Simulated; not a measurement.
# Predicting a coupling of CuO (Tenorite) from a short series in isotropic strain

How does one exchange coupling of CuO (Tenorite) follow strain? One row of the series is withheld as a test of the fit.

Method: PBEsol with U = 6 eV on Cu d; plane-wave spin-polarised DFT, collinear, PAW, exchange couplings from one run's states; PAW set soft_1.

In doubt: couplings from runs with rigid moments are approximate, which bears on exchange couplings and what follows from them.

## Step 1: The structure

It takes space group C2/c (No. 15, monoclinic). Conventional cell: a = 4.684 Å, b = 3.423 Å, c = 5.129 Å, α = 90.00°, β = 99.54°, γ = 90.00°. Nearest to Cu lie 4 O at 1.95 to 1.96 Å. Nearest to O lie 4 Cu at 1.95 to 1.96 Å. Farther neighbours and most contacts between anions are not listed.

## Step 2: The reference run

Contents of input.yaml:

```yaml
crystal:
  lattice:
    - [4.6837, -3.4226, 0.0]
    - [4.6837, 0.0, 0.0]
    - [-0.8500274268, 0.0, 5.0578693947]
  atoms:
    - { symbol: Cu, position: [0.75, 0.5, 0.0], spin: 0.5 }
    - { symbol: Cu, position: [0.25, 0.5, 0.0], spin: -0.5 }
    - { symbol: Cu, position: [0.25, 0.0, 0.5], spin: 0.5 }
    - { symbol: Cu, position: [0.75, 0.0, 0.5], spin: -0.5 }
    - { symbol: O, position: [0.0816, 0.4184, 0.25] }
    - { symbol: O, position: [0.5816, 0.4184, 0.25] }
    - { symbol: O, position: [0.9184, 0.5816, 0.75] }
    - { symbol: O, position: [0.4184, 0.5816, 0.75] }
magnetization:
  spin_polarized: true
kpoints:
  mp_grid: { grid: [5, 10, 6] }
  band_path:
    path:
      - [0.0, 0.0, 0.0]
      - [-0.5, 0.0, 0.0]
      - [-0.5, 0.0, 0.5]
      - [0.0, 0.0, 0.5]
      - [0.0, 0.0, 0.0]
      - [-0.5, -0.5, 0.5]
      - [-1.0, -0.5, 0.5]
    npoints: 11
hamiltonian:
  xc: pbesol
  hubbard:
    sites: [{ species: Cu, l: d, u_eff: 6.0, starting_ns: occupation_matrices }]
    projectors: ortho-atomic
  pseudopotentials: { kind: paw, paw: { folder: soft_1 }, xc_functional: pbe }
scf:
  occupations: { method: fermi_dirac, width: 0.05 }
  lower_state_search: "off"
output:
  write_bands: true
  eigenstates:
    nscf_kmesh: { grid: [5, 10, 6] }
    top_band: c100
    exchange_couplings: { magnetic: [{ species: Cu }], moments: rigid }
checkpoint:
  read: ground.run
```

On the command line:

```sh
> dft run input.yaml --threads 4 --pin off --max-ram 8192MiB --backend cpu --events-out ev --progress --plain --runs-dir out
```

Numbers of over 12 decimals in the logs are rounded to 6 here.

Log:

```text
[...]
k-point 1 ↑: bands = [... 46 lower, 9.0619, 9.1725, 10.0144, 11.1096, 12.6050, 12.8038, 13.6377, 15.3008, ... 8 higher]
  k-point 2 ↑: bands = [... 46 lower, 9.3591, 9.4069, 9.9981, 10.7456, 12.4249, 12.4695, 14.5710, 15.9874, ... 8 higher]
  k-point 95 ↓: bands = [... 46 lower, 8.9625, 8.9625, 9.8770, 9.8770, 12.3186, 12.3186, 17.3267, 17.3267, ... 8 higher]
Occupation matrices written to <dir>
[key lines of the parts left out:]
SCF converged after 14 iterations
Magnetization: -0.0000 μB (50.0000 up, 50.0000 down)
Free energy (F): -28588.525458 eV
Fermi energy:    11.439130 eV
```

Run time: 1.7 min. Hardware: 4 threads of Arm Neoverse V1, shared host; peak memory 1.8 GiB; 6.6 min of CPU time.

The state is antiferromagnetic, the couplings are taken by the formula for rigid moments, and E = −Σ J_ij e_i·e_j over ordered pairs of unit vectors. The series follows the Cu–Cu pairs at 3.75 Å that are the strongest in this run. The other runs scale the cell and the atoms with it by 1 + ε, without relaxing, and converge the same order anew.

## Step 3: The series

| strain ε (%) | J (meV) | mean-field temperature (K) | largest moment (μB) | cheapest rotation on the mesh | gap |
| --- | --- | --- | --- | --- | --- |
| -4 | -16.81 | 362 | 0.53 | negative | open |
| -2 | -15.65 | 336 | 0.54 | negative | open |
| -1 | -15.09 | 323 | 0.54 | negative | open |
| 0 | -14.57 | 312 | 0.54 | negative | open |
| +1 | -14.06 | 301 | 0.54 | negative | open |
| +2 | ? | ? | ? | ? | ? |
| +4 | -12.65 | 276 | 0.54 | negative | open |

The cheapest rotation is the lowest energy of a small turn of the moments; a negative one marks a state that is not the lowest by its couplings. Wanted: J at strain ε = +2 %.

## Step 4: The fit

J is a net of several terms, and no law is assured; as a first guess try a power of the distance, |J| ∝ d^(−n), a straight line of ln|J| against ln(1 + ε): ln|J| = a + b ln(1 + ε), with n = −b.

| x = ln(1 + ε) | y = ln\|J\| | x − x̄ | y − ȳ | fit |
| --- | --- | --- | --- | --- |
| -0.04082 | 2.822 | -0.0372 | 0.131 | 2.823 |
| -0.02020 | 2.750 | -0.0166 | 0.0594 | 2.750 |
| -0.01005 | 2.714 | -0.00640 | 0.0230 | 2.714 |
| 0 | 2.679 | 0.00365 | -0.0121 | 2.678 |
| 0.009950 | 2.643 | 0.0136 | -0.0477 | 2.643 |
| 0.03922 | 2.538 | 0.0429 | -0.153 | 2.539 |

With x̄ = -0.003651 and ȳ = 2.691, least squares gives b = Σ(x − x̄)(y − ȳ)/Σ(x − x̄)² = -3.554 and a = ȳ − b x̄ = 2.678. At x = 0.01980 the line gives y = 2.608, so J = -13.6 meV.

## Step 5: What came out

```json
{"J predicted by the fit": "-13.6 meV", "J of the withheld run": "-13.6 meV", "mean-field temperature of the withheld run": "292 K", "largest moment of the withheld run": "0.540 μB", "its cheapest rotation and gap": "negative, open"}
```

**Reading.** The fit predicts -13.6 meV, and the withheld run gave -13.6 meV: a miss of under 1 %. The line holds the rows used within 1 % of J. The mean exponent is n = 3.6; between neighbouring rows it runs from 3.5 to 3.6. In 7 of the 7 runs the program gave no Tyablikov temperature (state not lowest). In every row the state is not the lowest by its own couplings, so another order may lie lower. Where the cheapest rotation is negative the state is not the lowest by its own couplings, or nearly so, and the mean-field temperature can be that of another order; the fit is made on J alone. At constrained moments the reference run gives -14.9 meV for these pairs.

What this leaves open: Computed site moments are counted inside spheres whose size follows the cell. Couplings at rigid moments can miss size and sign. Atoms were strained with the cell and not relaxed. Temperatures are mean-field values for classical spins, which lie above the model's own transition. Against total energies, these couplings put the other orders at 5.3 meV («antiferro +−», self-consistent 9.7), 23 meV («antiferro q=(1/2,1/2,1/2) +−+−», self-consistent 27), 38 meV («antiferro q=(0,1/2,0) +−+−», self-consistent 35) and 71 meV («ferro ++», self-consistent 82) a magnetic atom above «antiferro q=(1/2,1/2,0) +−+−» (free energies at a smearing of 0.05 eV; pairs out to 7.8 Å, the last 1 Å of which moves the sums by up to 6.1 meV; q in fractions of the reciprocal vectors of the smallest cell). The cell is a database entry; whether it is the phase that this substance takes at low temperature was not checked, so the results belong to this structure alone. The program's own search for lower states was off in the run that this rests on.

[Logs and program files are shortened in this print: banners, set-up blocks, solver, clock and traceback lines can be left out without a mark of their own.]

[Logs are printed without paths, hosts, clocks, repeated set-up lines and the standing remarks that a program may print on its own settings, such as how far it seeks lower states.]

[Hosts, paths, dates, database ids (printed as entryN), source tags and the programs' standing remarks are cut or masked in the printed files.]

[Where a cell is said to come from a database of computed structures, the database is the Materials Project.]
